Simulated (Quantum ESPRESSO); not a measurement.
# Energy-loss spectra of BP at finite momentum

What would EELS show for BP at finite q?

Calculated with Quantum ESPRESSO 7.5; DFT, PBE, plane waves with norm-conserving potentials (PseudoDojo), scalar-relativistic, Liouville-Lanczos linear response at finite momentum transfer.

Report form: the programs' logs are mostly left out.

## 1. Starting point

Symmetry: F-43m, No. 216, cubic system. The conventional cell has a = 4.538 Å, b = 4.538 Å, c = 4.538 Å, α = 90.00°, β = 90.00°, γ = 90.00°. Nearest to P lie 4 B at 1.97 Å. B has 4 P at 1.97 Å nearest. Farther neighbours are not listed.

Coordinates:

```cif
data_structure
_symmetry_space_group_name_H-M 'F-43m'
_symmetry_Int_Tables_number 216
_cell_length_a 4.5380
_cell_length_b 4.5380
_cell_length_c 4.5380
_cell_angle_alpha 90.000
_cell_angle_beta 90.000
_cell_angle_gamma 90.000
_cell_volume 93.45
loop_
_atom_site_label
_atom_site_type_symbol
_atom_site_symmetry_multiplicity
_atom_site_Wyckoff_symbol
_atom_site_fract_x
_atom_site_fract_y
_atom_site_fract_z
_atom_site_occupancy
P1 P 4 c 0.25000 0.25000 0.25000 1
B1 B 4 a 0.00000 0.00000 0.00000 1
```

## 2. Ground state

First the ground state: is it a metal or has it a gap?

This step: DFT, PBE, plane waves with norm-conserving potentials (PseudoDojo), scalar-relativistic, ground state (Quantum ESPRESSO 7.5).

Contents of scf.in:

```
&control
  calculation = 'scf'
  prefix = 'x'
  outdir = './tmp'
  pseudo_dir = './'
  verbosity = 'high'
/
&system
  ibrav = 0
  nat = 2
  ntyp = 2
  ecutwfc = 70
  occupations = 'smearing'
  smearing = 'fd'
  degauss = 0.003675
  nbnd = 8
/
&electrons
  conv_thr = 1e-09
  electron_maxstep = 100
/
ATOMIC_SPECIES
  P 1.0 P.upf
  B 1.0 B.upf
CELL_PARAMETERS angstrom
  0.000000000000 2.269000000000 2.269000000000
  2.269000000000 0.000000000000 2.269000000000
  2.269000000000 2.269000000000 0.000000000000
ATOMIC_POSITIONS crystal
  P 0.750000000000 0.750000000000 0.750000000000
  B 0.000000000000 0.000000000000 0.000000000000
K_POINTS automatic
  8 8 8 0 0 0
```

Command:

```sh
> mpirun -n 4 pw.x -nk 4 -in scf.in
```

It took 2.2 s on 4 MPI ranks of Arm Neoverse V2, shared host; peak memory 0.05 GiB; 8.4 s of CPU time.

Numbers from this step:

- total energy: -19.79 Ry
- gap on the k-mesh: 1.280 eV
- direct gap on the mesh: 3.407 eV

There is a gap, 1.28 eV on this mesh (points off the mesh can give less).

## 3. Ground state with the final occupations

The ground state once more, with the occupations that the first run showed to fit.

Changes to scf.in since step 2:

```diff
@@ -12,6 +12,3 @@
   ecutwfc = 70
-  occupations = 'smearing'
-  smearing = 'fd'
-  degauss = 0.003675
-  nbnd = 8
+  occupations = 'fixed'
 /
```

Command:

```sh
> mpirun -n 4 pw.x -nk 4 -in scf.in
```

Run time: 3.2 s. Hardware: 4 MPI ranks; peak memory 0.05 GiB; 12 s of CPU time.

## 4. Loss function, TDDFT

At finite momentum transfer the loss function −Im 1/ε shows plasmons and single-particle transitions.

This step: DFT, PBE, plane waves with norm-conserving potentials (PseudoDojo), scalar-relativistic, Liouville-Lanczos linear response at finite momentum transfer (Quantum ESPRESSO 7.5).

Contents of eels.in:

```
&lr_input
  prefix = 'x'
  outdir = './tmp'
  restart = .false.
/
&lr_control
  calculator = 'lanczos'
  itermax = 300
  q1 = 0.15321
  q2 = 0.0
  q3 = 0.0
  approximation = 'TDDFT'
  pseudo_hermitian = .true.
/
```

Contents of spectrum.in:

```
&lr_input
  prefix = 'x'
  outdir = './tmp'
  eels = .true.
  itermax0 = 300
  itermax = 20000
  extrapolation = 'osc'
  epsil = 0.02205
  units = 1
  start = 0.0
  end = 40
  increment = 0.08
/
```

Command:

```sh
> mpirun -n 4 turbo_eels.x -nk 4 -in eels.in
> turbo_spectrum.x -in spectrum.in
```

Elapsed: 73 s, on 4 MPI ranks; peak memory 0.1 GiB; 4.8 min of CPU time.

This step gave:

* f-sum rule violated by: 16.07 %
* centre of weight of the strongest loss peak in the window: 22.78 eV

|q| = 0.30 Å⁻¹. The momentum lies along (1.00, 0.00, 0.00); sum at mesh points, not converged in k. Loss function −Im 1/ε(q,E), q = 0.30 Å⁻¹ against energy loss; read off at these points:

```tsv
energy loss (eV)	loss function −Im 1/ε(q,E), q = 0.30 Å⁻¹
0.0	0
1.0	0.00148
2.0	0.00305
3.0	0.00484
4.0	0.00711
5.0	0.0106
6.0	0.0200
7.0	0.0626
8.0	0.0923
9.0	0.117
10.0	0.145
11.0	0.181
12.0	0.230
13.0	0.300
14.0	0.400
15.0	0.537
16.0	0.715
17.0	0.921
18.0	1.15
19.0	1.42
20.0	1.83
21.0	2.54
22.0	3.66
22.9	4.35
23.0	4.34
24.0	3.24
25.0	1.86
26.0	1.08
27.0	0.684
28.0	0.472
29.0	0.350
30.0	0.275
31.0	0.227
32.0	0.194
33.0	0.171
34.0	0.155
35.0	0.143
36.0	0.132
37.0	0.122
38.0	0.112
39.0	0.102
40.0	0.0908
```

The loss function −Im 1/ε(q,E), q = 0.30 Å⁻¹ has its highest peak at 22.9 eV.

## 5. Loss function, RPA

The inverse dielectric function at finite momentum is what electrons and inelastic X-rays measure.

Changes to eels.in since step 4:

```diff
@@ -11,3 +11,3 @@
   q3 = 0.0
-  approximation = 'TDDFT'
+  approximation = 'RPA_with_CLFE'
   pseudo_hermitian = .true.
```

spectrum.in is that of step 4.

The job ended after 73 s (4 MPI ranks; peak memory 0.1 GiB; 4.8 min of CPU time).

Read-outs, printed or worked out from the files:

```
f-sum rule violated by                                    : 17.05 %
centre of weight of the strongest loss peak in the window : 22.95 eV
```

|q| = 0.30 Å⁻¹. The momentum lies along (1.00, 0.00, 0.00); sum at mesh points, not converged in k. Loss function −Im 1/ε(q,E), q = 0.30 Å⁻¹ against energy loss; read off at these points:

```tsv
energy loss (eV)	loss function −Im 1/ε(q,E), q = 0.30 Å⁻¹
0.0	0
2.0	0.00305
4.0	0.00713
6.0	0.0205
8.0	0.0948
10.0	0.152
12.0	0.239
14.0	0.408
16.0	0.733
18.0	1.22
20.0	1.84
22.0	3.04
23.2	3.67
24.0	3.28
26.0	1.30
28.0	0.540
30.0	0.292
32.0	0.196
34.0	0.154
36.0	0.135
38.0	0.119
40.0	0.0987
```

The centre of weight of the strongest loss peak goes from 22.8 to 23.0 eV, at about the same cost.

## 6. What came out

```yaml
centre_of_weight_of_the_strongest_loss_peak_in_the_window: 22.8 eV
centre_of_weight_of_the_strongest_loss_peak_in_the_window: 23.0 eV
```

**Reading.** The centre of weight of the loss peak changes by under 1 % in “loss function, RPA”. At q = 0.30 Å⁻¹ the loss function has distinct maxima near 22.9 eV. Heights and fine structure depend on the k-mesh and the broadening typed, and on the length of the Lanczos chain. The window ends at 40 eV, and stronger loss can lie above it. Excitons are missing, and the PBE gap shifts the onset of loss.

[Machine, clock, banner and «Message from routine» lines are left out of the logs.]

[Logs are printed without paths, hosts, clocks, repeated set-up lines and the standing remarks that a program may print on its own settings, such as how far it seeks lower states.]

[Hosts, paths, dates, database ids (printed as entryN), source tags and the programs' standing remarks are cut or masked in the printed files.]
